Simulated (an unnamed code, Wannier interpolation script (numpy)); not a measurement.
**Strain and the Hall conductivities of TaP**

Aim: follow the Hall conductivities of TaP as the cell is strained.

Method: PBE, plane waves, spinors with spin–orbit coupling; Wannier interpolation on the unnamed code's states.

## Step 1: The starting structure

Symmetry: P-6m2, No. 187, hexagonal system. Conventional cell: a = 3.320 Å, b = 3.320 Å, c = 3.312 Å, α = 90.00°, β = 90.00°, γ = 120.00°. Ta has 6 P at 2.53 Å nearest. Nearest to P lie 6 Ta at 2.53 Å. Farther neighbours are not listed.

The cell is taken from the Materials Project. The cell comes from a database of computed structures and need not be a phase that has been made.

## Step 2: SCF on spinors, the unnamed code

A spin Hall current needs spin–orbit coupling here, so the states are spinors from the start. The run fixes the density and the energy scale for the windows of the Wannier step. A path through the zone is solved too, as a test for the model.

Input file input.yaml:

```yaml
crystal:
  lattice:
    - [3.3203021954, 0.0, 0.0]
    - [-1.6601510977, 2.8754660495, 0.0]
    - [0.0, 0.0, 3.31201095]
  atoms:
    - { symbol: Ta, position: [0.66666667, 0.33333333, 0.0] }
    - { symbol: P, position: [0.0, 0.0, 0.5] }
kpoints:
  mp_grid: { grid: [7, 7, 6] }
  band_path:
    path:
      - [0.0, 0.0, 0.0]
      - [0.5, 0.0, 0.0]
      - [0.3333333333, 0.3333333333, 0.0]
      - [0.0, 0.0, 0.0]
      - [0.0, 0.0, 0.5]
      - [0.5, 0.0, 0.5]
    npoints: 15
scf:
  occupations: { method: fermi_dirac, width: 0.05 }
  n_extra_bands: 18
  max_iter: 120
  lower_state_search: "off"
hamiltonian:
  xc: pbe
magnetization:
  noncollinear: true
  spin_orbit: true
output:
  write_bands: true
  eigenvalues: true
checkpoint:
  write: ck
```

Run with:

```sh
dft run input.yaml --threads 4 --pin off --max-ram 9216MiB --backend cpu --events-out ev --progress --plain --runs-dir out
```

Numbers of over 12 decimals in the logs are rounded to 6 here.

The program printed:

```text
scf.n_extra_bands = 18 over 18 filled bands (N_el = 18.0): the run solves 36 bands
Engine: dft, aarch64-unknown-linux-gnu
Pseudopotentials: kind: paw_fr
Pseudopotential: Ta, paw_fr, valence charge 13, recommended cutoff 420 eV (normal), Ta.paw#standard-fr
Pseudopotential: P, paw_fr, valence charge 5, recommended cutoff 420 eV (normal), P.paw#standard-fr
Functional definition: PBE
[...]
k-point 0: bands = [... 14 lower, 13.5586, 13.5586, 15.1317, 15.1317, 17.8561, 17.8561, 18.1372, 18.1372, ... 14 higher]
  k-point 1: bands = [... 14 lower, 13.7630, 13.7630, 15.6671, 15.6671, 16.7099, 16.7577, 16.7577, 17.0232, ... 14 higher]
  k-point 2: bands = [... 14 lower, 14.1147, 14.2088, 15.4048, 15.7245, 15.7245, 15.8074, 17.4088, 17.4088, ... 14 higher]
  k-point 31: bands = [... 14 lower, 12.8726, 12.9415, 15.1311, 15.1622, 19.2026, 19.2045, 19.6883, 19.7782, ... 14 higher]
[key lines of the parts left out:]
SCF converged after 7 iterations
Magnetization: |M| = 0.0000 μB,  M = (+0.0000, +0.0000, +0.0000) μB
Free energy (F): -10712.406779 eV
Fermi energy:    15.839862 eV
```

It took 4.9 s on 4 threads of Arm Neoverse V1, shared host; peak memory 0.43 GiB.

Read from the output:

```
Fermi energy : 15.84 eV
```

The run, held to time reversal, converged; its Fermi energy lies at 15.84 eV on this program's zero.

## Step 3: Overlaps and projections

The dense sums are done on a tight-binding model made from this coarse mesh. The frozen window covers the Fermi energy, where the model has to be best; the outer window reaches high to give the trial orbitals states to project on.

Trial orbitals: Ta 6s, Ta 6p, Ta 5d, P 3s and P 3p (26 spinor functions). The windows are counted from the Fermi energy of the run before: outer to 39.5 eV above it, frozen to 3.0 eV.

input.yaml, the sections that differ from step 2:

```yaml
kpoints:
  mp_grid: { grid: [7, 7, 6] }
checkpoint:
  read: ck
output:
  wannier:
    kmesh: [5, 5, 4]
    projections:
      - { species: Ta, l: s, shell: 6 }
      - { species: Ta, l: p, shell: 6 }
      - { species: Ta, l: d, shell: 5 }
      - { species: P, l: s, shell: 3 }
      - { species: P, l: p, shell: 3 }
    seedname: w
    disentanglement: { window: [2.16, 55.33], frozen_window: [2.16, 18.84] }
# crystal, scf, hamiltonian, magnetization: as in step 2
```

The program printed:

```text
Ta: the file doesn't list 6p, so it is added from the neutral free atom; the dataset's partial waves leave at most 8.4e-4 of an orbital's norm unspanned inside its sphere
[...]
Crystal: 2 atoms, lattice volume = 31.621 Å³
Basis set: ecut = 420 eV, 635 PW (Γ)
Bands: 36, of which v1, the nominal top of the filled ones, is band 18 counted from 1 (17 counted from 0)
[...]
k-point 0: bands = [... 14 lower, 13.5586, 13.5586, 15.1317, 15.1317, 17.8561, 17.8561, 18.1372, 18.1372, ... 14 higher]
  k-point 1: bands = [... 14 lower, 13.7630, 13.7630, 15.6671, 15.6671, 16.7099, 16.7577, 16.7577, 17.0232, ... 14 higher]
  k-point 2: bands = [... 14 lower, 14.1147, 14.2088, 15.4049, 15.7245, 15.7245, 15.8074, 17.4088, 17.4088, ... 14 higher]
  k-point 31: bands = [... 14 lower, 12.8726, 12.9415, 15.1311, 15.1622, 19.2026, 19.2045, 19.6883, 19.7782, ... 14 higher]
[key lines of the parts left out:]
SCF converged after 2 iterations
Magnetization: |M| = 0.0000 μB,  M = (+0.0000, +0.0000, +0.0000) μB
Free energy (F): -10712.406779 eV
Fermi energy:    15.839872 eV
```

The job ended after 13 s (4 threads; peak memory 0.63 GiB; 42 s of CPU time).

The run warns that some states missed the solver's threshold; the test on the path below shows whether that reached the model.

The run wrote the overlaps, projections and energies for the next step.

## Step 4: Sums over the zone

The spin Berry curvature peaks sharply where spin–orbit coupling splits states near the Fermi energy, so the sum is repeated on finer meshes, and a temperature smooths the occupation step.

A script picks the subspace from the projections, lowers the spread by a short descent, and takes spin and orbital operators from the orthonormalised projections. Pairs of states closer than 0.02 eV are damped in the spin and orbital sums (the key broadening serves the optics alone). Meshes are rounded to multiples of the Wannier mesh, and the results are averaged over the point group, which imposes its zeros and equalities. The tops of the windows are set anew from the energies on the Wannier mesh. 

Input file berry.in:

```
seed = w
model = projections
fermi_energy = 15.83986
temperature = 100
threads = 4
electrons = 10
meshes = 30 30 24  60 60 48  90 90 72
reduce_mesh = true
outer_window = 2.16 54.88
frozen_window = 2.16 18.84
subspace_iterations = 15
spread_steps = 150
start = atomic
broadening = 0.1
plane = -0.5 -0.0 -0.5  1 0 0  0 0 1
plane_points = 61
node_window = 0.2
node_mesh = 14
bands_file = bands.tsv
path = 0 0 0  0.5 0 0  0.33333333 0.33333333 0  0 0 0  0 0 0.5  0.5 0 0.5
check_window = 1.5
```

Run with:

```sh
python berry.py berry.in
```

The program printed:

```text
Wannier interpolation of Berry-phase quantities

 bands 74, functions 26, k-points 100 (5 5 4), neighbours 8
 states in the outer window: 58 to 65; frozen: 10 to 14
 subspace: Omega_I = 24.1805 A^2 after 15 iterations; least singular value of the projections 1.05e-01; spread descent 74 steps; share on the trial orbitals 0.9803
 total spread 35.3284 A^2
   n      centre (A)                     spread (A^2)
   1    1.6600    1.8257    0.0001     1.3257
   2    1.6597    1.8257   -0.0001     1.3257
   3    1.6602    1.3309   -0.0003     1.7096
   4    1.6602    1.3309    0.0003     1.7096
   5    1.6606    1.4162    0.0000     1.8423
   6    1.6612    1.4162    0.0000     1.8423
[...]
sums are averaged over 24 operations of the point group (12 with time reversal)
 Fermi level of the model for 10 electrons at 100 K: 15.7468 eV (-93 meV from the typed one)

 bands on the path within 1.5 eV of the Fermi level: miss against the run's own, r.m.s. 14.3 meV, largest 61 meV (508 levels)
 model ready after 12 s

 anomalous Hall conductivity at the Fermi level (S/cm)
   mesh            T = 0: yz          zx          xy    |  T: yz          zx          xy       seconds   points summed
   30   30   24          0.0         0.0         0.0  |         0.0         0.0         0.0       6.9     21600
   60   60   48          0.0         0.0         0.0  |         0.0         0.0         0.0       4.4     13300
   90   90   72          0.0         0.0         0.0  |         0.0         0.0         0.0      11.8     37000
 mesh 30 30 24: spin Hall z:xy x:yz y:zx    -153.0    -281.4    -281.3; orbital    2519.6    1818.5    2089.0; Nernst   0.000   0.000   0.000
 mesh 60 60 48: spin Hall z:xy x:yz y:zx    -176.4    -281.7    -335.3; orbital    2517.7    1815.8    2091.1; Nernst   0.000   0.000   0.000
 mesh 90 90 72: spin Hall z:xy x:yz y:zx    -189.0    -273.3    -316.4; orbital    2514.9    1810.6    2083.0; Nernst   0.000   0.000   0.000
 largest part removed by the averaging on the shifted mesh 30 30 24 (noise of model and mesh): ahc 4, shc 17, ohc 44

 at the Fermi level, T = 100 K: states below 9.999, density of states 0.332 /eV a cell
[...]
plasma energies xx yy zz (eV):    1.533    1.533    2.225
[...]
spin Hall conductivity ((hbar/e) S/cm); rows current, columns field
   x         0.0        0.0        0.0
             0.0        0.0     -273.3
             0.0      316.4        0.0
   y         0.0        0.0      273.3
             0.0        0.0        0.0
          -316.4        0.0        0.0
   z         0.0     -189.0        0.0
           189.0        0.0        0.0
             0.0        0.0        0.0
 orbital (atom-centred) Hall conductivity ((hbar/e) S/cm); rows current, columns field
   x         0.0        0.0        0.0
             0.0        0.0     1810.6
             0.0    -2083.0        0.0
   y         0.0        0.0    -1810.6
             0.0        0.0        0.0
          2083.0        0.0        0.0
   z         0.0     2514.9        0.0
         -2514.9        0.0        0.0
             0.0        0.0        0.0
[...]
curvature map on 61 x 61 points: largest |Omega| x y z (A^2)       95.7       59.2      103.1

 touching points of neighbouring bands within 0.2 eV: 1 found (0 s; the search isn't exhaustive)
    k (fractional)              lower band  E-EF (eV)  Chern number
   0.0000   0.0129   0.5000       11      -0.021 line or unresolved

 done after 38 s
```

The job ended after 38 s (4 threads; peak memory 0.38 GiB).

Counting electrons on the dense mesh moves the Fermi energy by -93 meV from the typed one; the mesh and smearing of the self-consistent run and the miss of the model all enter. All sums of the script use the moved value.

The model follows the run's bands within 1.5 eV of the Fermi energy to 14 meV r.m.s. and 61 meV at worst, inside the 50 and 400 meV that were set as limits.

On the meshes from coarse to fine the spin Hall component z:xy at 100 K reads -153, -176 and -189 (hbar/e) S/cm. The last step changes it by about 7 %.

T = 100 K, mesh [90, 90, 72]. Table of spin Hall conductivity by shift of the Fermi energy, zero at the neutral filling; values in (hbar/e) S/cm:

| shift of the Fermi energy (eV) | z:xy | x:yz | y:zx |
| --- | --- | --- | --- |
| -1.50 | -259 | -470 | -1198 |
| -1.40 | -151 | -342 | -461 |
| -1.30 | -112 | -384 | -155 |
| -1.20 | -101 | -458 | -91.8 |
| -1.10 | -113 | -527 | -88.1 |
| -1.00 | -121 | -576 | -124 |
| -0.90 | -115 | -604 | -172 |
| -0.80 | -95.9 | -568 | -198 |
| -0.65 | -41.2 | -473 | -186 |
| -0.55 | 1.1 | -449 | -230 |
| -0.45 | -207 | -373 | -287 |
| -0.35 | -364 | -304 | -319 |
| -0.25 | -466 | -260 | -360 |
| -0.15 | -490 | -250 | -346 |
| -0.05 | -336 | -254 | -300 |
| 0.00 | -189 | -273 | -316 |
| 0.05 | -94.8 | -314 | -373 |
| 0.15 | 5.8 | -321 | -334 |
| 0.25 | 68.1 | -370 | -344 |
| 0.35 | 86.5 | -448 | -368 |
| 0.45 | 48.4 | -20.5 | -252 |
| 0.55 | 10.4 | 49.9 | -156 |
| 0.65 | -23.4 | 99.5 | -61.5 |
| 0.80 | 28.7 | 167 | 50.5 |
| 0.90 | 56.8 | 227 | 102 |
| 1.00 | 93.2 | 271 | 129 |
| 1.10 | 140 | 332 | 151 |
| 1.20 | 172 | 383 | 160 |
| 1.30 | 194 | 450 | 176 |
| 1.40 | 206 | 469 | 113 |
| 1.50 | 232 | 429 | 122 |

## Step 5: The state with spin–orbit coupling, the unnamed code

The cell is changed (volume strain +0.030, counted from the unstrained cell), and the chain is run anew.

The cell differs from the one that the last finished run ended in (a 3.320 → 3.353 Å, b 3.320 → 3.353 Å, c 3.312 → 3.345 Å).

input.yaml, the sections that differ from step 3:

```yaml
crystal:
  lattice:
    - [3.35317861, 0.0, 0.0]
    - [-1.67658931, 2.90393786, 0.0]
    - [0.0, 0.0, 3.34480527]
  atoms:
    - { symbol: Ta, position: [0.66666667, 0.33333333, 0.0] }
    - { symbol: P, position: [0.0, 0.0, 0.5] }
kpoints:
  mp_grid: { grid: [7, 7, 6] }
  band_path:
    path:
      - [0.0, 0.0, 0.0]
      - [0.4999999998, -7.0e-10, 0.0]
      - [0.3333333332, 0.3333333328, 0.0]
      - [0.0, 0.0, 0.0]
      - [0.0, 0.0, 0.5]
      - [0.4999999998, -7.0e-10, 0.5]
    npoints: 15
output:
  write_bands: true
  eigenvalues: true
checkpoint:
  write: ck
# scf, hamiltonian, magnetization: as in step 3
```

Run with:

```sh
dft run input.yaml --threads 4 --pin off --max-ram 9216MiB --backend cpu --events-out ev --progress --plain --runs-dir out
```

The program printed:

```text
[...]
Crystal: 2 atoms, lattice volume = 32.570 Å³
Basis set: ecut = 420 eV, 635 PW (Γ)
Bands: 36, of which v1, the nominal top of the filled ones, is band 18 counted from 1 (17 counted from 0)
Symmetry: 12 space group operations + 12 with time reversal
[...]
k-points: 32 of 294 (time reversal used)
Projection manifold: j_resolved (fully-relativistic pseudo-atomic orbitals)
[...]
k-point 0: bands = [... 14 lower, 13.0806, 13.0806, 14.5513, 14.5513, 17.2417, 17.2417, 17.5210, 17.5210, ... 14 higher]
  k-point 1: bands = [... 14 lower, 13.2773, 13.2773, 15.1133, 15.1133, 16.1469, 16.2017, 16.2017, 16.4657, ... 14 higher]
  k-point 2: bands = [... 14 lower, 13.6120, 13.7082, 14.8914, 15.2166, 15.2166, 15.2959, 16.8136, 16.8136, ... 14 higher]
  k-point 31: bands = [... 14 lower, 12.3483, 12.4094, 14.6210, 14.6430, 18.5301, 18.5313, 18.9710, 19.0693, ... 14 higher]
[key lines of the parts left out:]
SCF converged after 7 iterations
Magnetization: |M| = 0.0000 μB,  M = (+0.0000, +0.0000, +0.0000) μB
Free energy (F): -10712.398523 eV
Fermi energy:    15.322574 eV
```

Elapsed: 5 s, on 4 threads; peak memory 0.44 GiB.

Read from the output:

```yaml
fermi_energy: 15.32 eV
```

The run, held to time reversal, converged; its Fermi energy lies at 15.32 eV on this program's zero.

## Step 6: Overlaps and projections

The Wannier step is made anew for this run.

Trial orbitals: Ta 6s, Ta 6p, Ta 5d, P 3s and P 3p (26 spinor functions). The windows are counted from the Fermi energy of the run before: outer to 38.7 eV above it, frozen to 3.0 eV.

input.yaml, the sections that differ from step 5:

```yaml
kpoints:
  mp_grid: { grid: [7, 7, 6] }
checkpoint:
  read: ck
output:
  wannier:
    kmesh: [5, 5, 4]
    projections:
      - { species: Ta, l: s, shell: 6 }
      - { species: Ta, l: p, shell: 6 }
      - { species: Ta, l: d, shell: 5 }
      - { species: P, l: s, shell: 3 }
      - { species: P, l: p, shell: 3 }
    seedname: w
    disentanglement: { window: [1.81, 54.05], frozen_window: [1.81, 18.32] }
# crystal, scf, hamiltonian, magnetization: as in step 5
```

The program printed:

```text
[...]
Crystal: 2 atoms, lattice volume = 32.570 Å³
Basis set: ecut = 420 eV, 635 PW (Γ)
Bands: 36, of which v1, the nominal top of the filled ones, is band 18 counted from 1 (17 counted from 0)
Symmetry: 12 space group operations + 12 with time reversal
[...]
k-points: 32 of 294 (time reversal used)
Projection manifold: j_resolved (fully-relativistic pseudo-atomic orbitals)
[...]
k-point 0: bands = [... 14 lower, 13.0806, 13.0806, 14.5513, 14.5513, 17.2417, 17.2417, 17.5210, 17.5210, ... 14 higher]
  k-point 1: bands = [... 14 lower, 13.2773, 13.2773, 15.1133, 15.1133, 16.1470, 16.2017, 16.2017, 16.4657, ... 14 higher]
  k-point 2: bands = [... 14 lower, 13.6120, 13.7082, 14.8914, 15.2167, 15.2167, 15.2959, 16.8136, 16.8136, ... 14 higher]
  k-point 31: bands = [... 14 lower, 12.3483, 12.4094, 14.6210, 14.6430, 18.5301, 18.5313, 18.9710, 19.0693, ... 14 higher]
[key lines of the parts left out:]
SCF converged after 2 iterations
Magnetization: |M| = 0.0000 μB,  M = (+0.0000, +0.0000, +0.0000) μB
Free energy (F): -10712.398523 eV
Fermi energy:    15.322585 eV
```

Run time: 13 s. Hardware: 4 threads; peak memory 0.64 GiB.

The run warns that some states missed the solver's threshold; the test on the path below shows whether that reached the model.

The run wrote the overlaps, projections and energies for the next step.

## Step 7: Sums over the zone

The script again builds its own model from the overlaps and sums it.

Input file berry.in:

```
seed = w
model = projections
fermi_energy = 15.32257
temperature = 100
threads = 4
electrons = 10
meshes = 30 30 24  60 60 48  90 90 72
reduce_mesh = true
outer_window = 1.81 53.71
frozen_window = 1.81 18.32
subspace_iterations = 15
spread_steps = 150
start = atomic
broadening = 0.1
plane = -0.5 -0.0 -0.5  1 0 0  0 0 1
plane_points = 61
node_window = 0.2
node_mesh = 14
bands_file = bands.tsv
path = 0 0 0  0.5 -7e-10 0  0.33333333 0.33333333 0  0 0 0  0 0 0.5  0.5 -7e-10 0.5
check_window = 1.5
```

Run with:

```sh
python berry.py berry.in
```

The program printed:

```text
Wannier interpolation of Berry-phase quantities

 bands 74, functions 26, k-points 100 (5 5 4), neighbours 8
 states in the outer window: 58 to 65; frozen: 10 to 15
 subspace: Omega_I = 24.4835 A^2 after 15 iterations; least singular value of the projections 1.10e-01; spread descent 150 steps; share on the trial orbitals 0.9803
 total spread 30.9290 A^2
   n      centre (A)                     spread (A^2)
   1    1.8997    1.6324    0.0352     1.3446
   2    1.9074    1.6407   -0.0350     1.3377
   3    1.8766    1.1358    0.7058     1.3590
   4    1.9064    1.1285   -0.6813     1.3649
   5    1.0985    1.3398   -0.4959     1.2852
   6    1.1246    1.3112    0.5059     1.2924
[...]
sums are averaged over 24 operations of the point group (12 with time reversal)
 Fermi level of the model for 10 electrons at 100 K: 15.2198 eV (-103 meV from the typed one)

 bands on the path within 1.5 eV of the Fermi level: miss against the run's own, r.m.s. 23.6 meV, largest 92 meV (520 levels)
 model ready after 17 s

 anomalous Hall conductivity at the Fermi level (S/cm)
   mesh            T = 0: yz          zx          xy    |  T: yz          zx          xy       seconds   points summed
   30   30   24          0.0         0.0         0.0  |         0.0         0.0         0.0       6.8     21600
   60   60   48          0.0         0.0         0.0  |         0.0         0.0         0.0       4.4     13300
   90   90   72          0.0         0.0         0.0  |         0.0         0.0         0.0      11.7     37000
 mesh 30 30 24: spin Hall z:xy x:yz y:zx    -180.2    -320.5    -313.7; orbital    2453.4    1670.1    2056.5; Nernst   0.000   0.000   0.000
 mesh 60 60 48: spin Hall z:xy x:yz y:zx    -137.8    -344.4    -311.7; orbital    2469.0    1658.0    2067.3; Nernst   0.000   0.000   0.000
 mesh 90 90 72: spin Hall z:xy x:yz y:zx    -147.5    -340.4    -310.7; orbital    2471.1    1652.5    2072.1; Nernst   0.000   0.000   0.000
 largest part removed by the averaging on the shifted mesh 30 30 24 (noise of model and mesh): ahc 14, shc 22, ohc 28

 at the Fermi level, T = 100 K: states below 10.000, density of states 0.362 /eV a cell
[...]
plasma energies xx yy zz (eV):    1.516    1.516    2.248
[...]
spin Hall conductivity ((hbar/e) S/cm); rows current, columns field
   x         0.0        0.0        0.0
             0.0        0.0     -340.4
             0.0      310.7        0.0
   y         0.0        0.0      340.4
             0.0        0.0        0.0
          -310.7        0.0        0.0
   z         0.0     -147.5        0.0
           147.5        0.0        0.0
             0.0        0.0        0.0
 orbital (atom-centred) Hall conductivity ((hbar/e) S/cm); rows current, columns field
   x         0.0        0.0        0.0
             0.0        0.0     1652.5
             0.0    -2072.1        0.0
   y         0.0        0.0    -1652.5
             0.0        0.0        0.0
          2072.1        0.0        0.0
   z         0.0     2471.1        0.0
         -2471.1        0.0        0.0
             0.0        0.0        0.0
[...]
curvature map on 61 x 61 points: largest |Omega| x y z (A^2)       66.5       77.5       79.9

 touching points of neighbouring bands within 0.2 eV: 4 found (1 s; the search isn't exhaustive)
    k (fractional)              lower band  E-EF (eV)  Chern number
   0.0108   0.0179  -0.3819       11      -0.106 line or unresolved
   0.0154   0.0162   0.3756       11      -0.096 line or unresolved
  -0.0020  -0.0083   0.2974       10       0.047 line or unresolved
   0.0513   0.0345  -0.4958       11       0.040 line or unresolved

 done after 43 s
```

Run time: 44 s. Hardware: 4 threads; peak memory 0.38 GiB; 2 min of CPU time.

Counting electrons on the dense mesh moves the Fermi energy by -103 meV from the typed one; the mesh and smearing of the self-consistent run and the miss of the model all enter. All sums of the script use the moved value.

The model follows the run's bands within 1.5 eV of the Fermi energy to 24 meV r.m.s. and 92 meV at worst, inside the 50 and 400 meV that were set as limits.

On the meshes from coarse to fine the spin Hall component z:xy at 100 K reads -180, -138 and -148 (hbar/e) S/cm. The last step changes it by about 7 %.

(Continued in part 2 of 2.)

[Logs and program files are shortened in this print: banners, set-up blocks, solver, clock and traceback lines can be left out without a mark of their own.]

[Logs are printed without paths, hosts, clocks, repeated set-up lines and the standing remarks that a program may print on its own settings, such as how far it seeks lower states.]

[Hosts, paths, dates, database ids (printed as entryN), source tags and the programs' standing remarks are cut or masked in the printed files.]

[Where a cell is said to come from a database of computed structures, the database is the Materials Project.]

[Lattice constants of own cells that a recipe calls measured were typed without a cited source.]
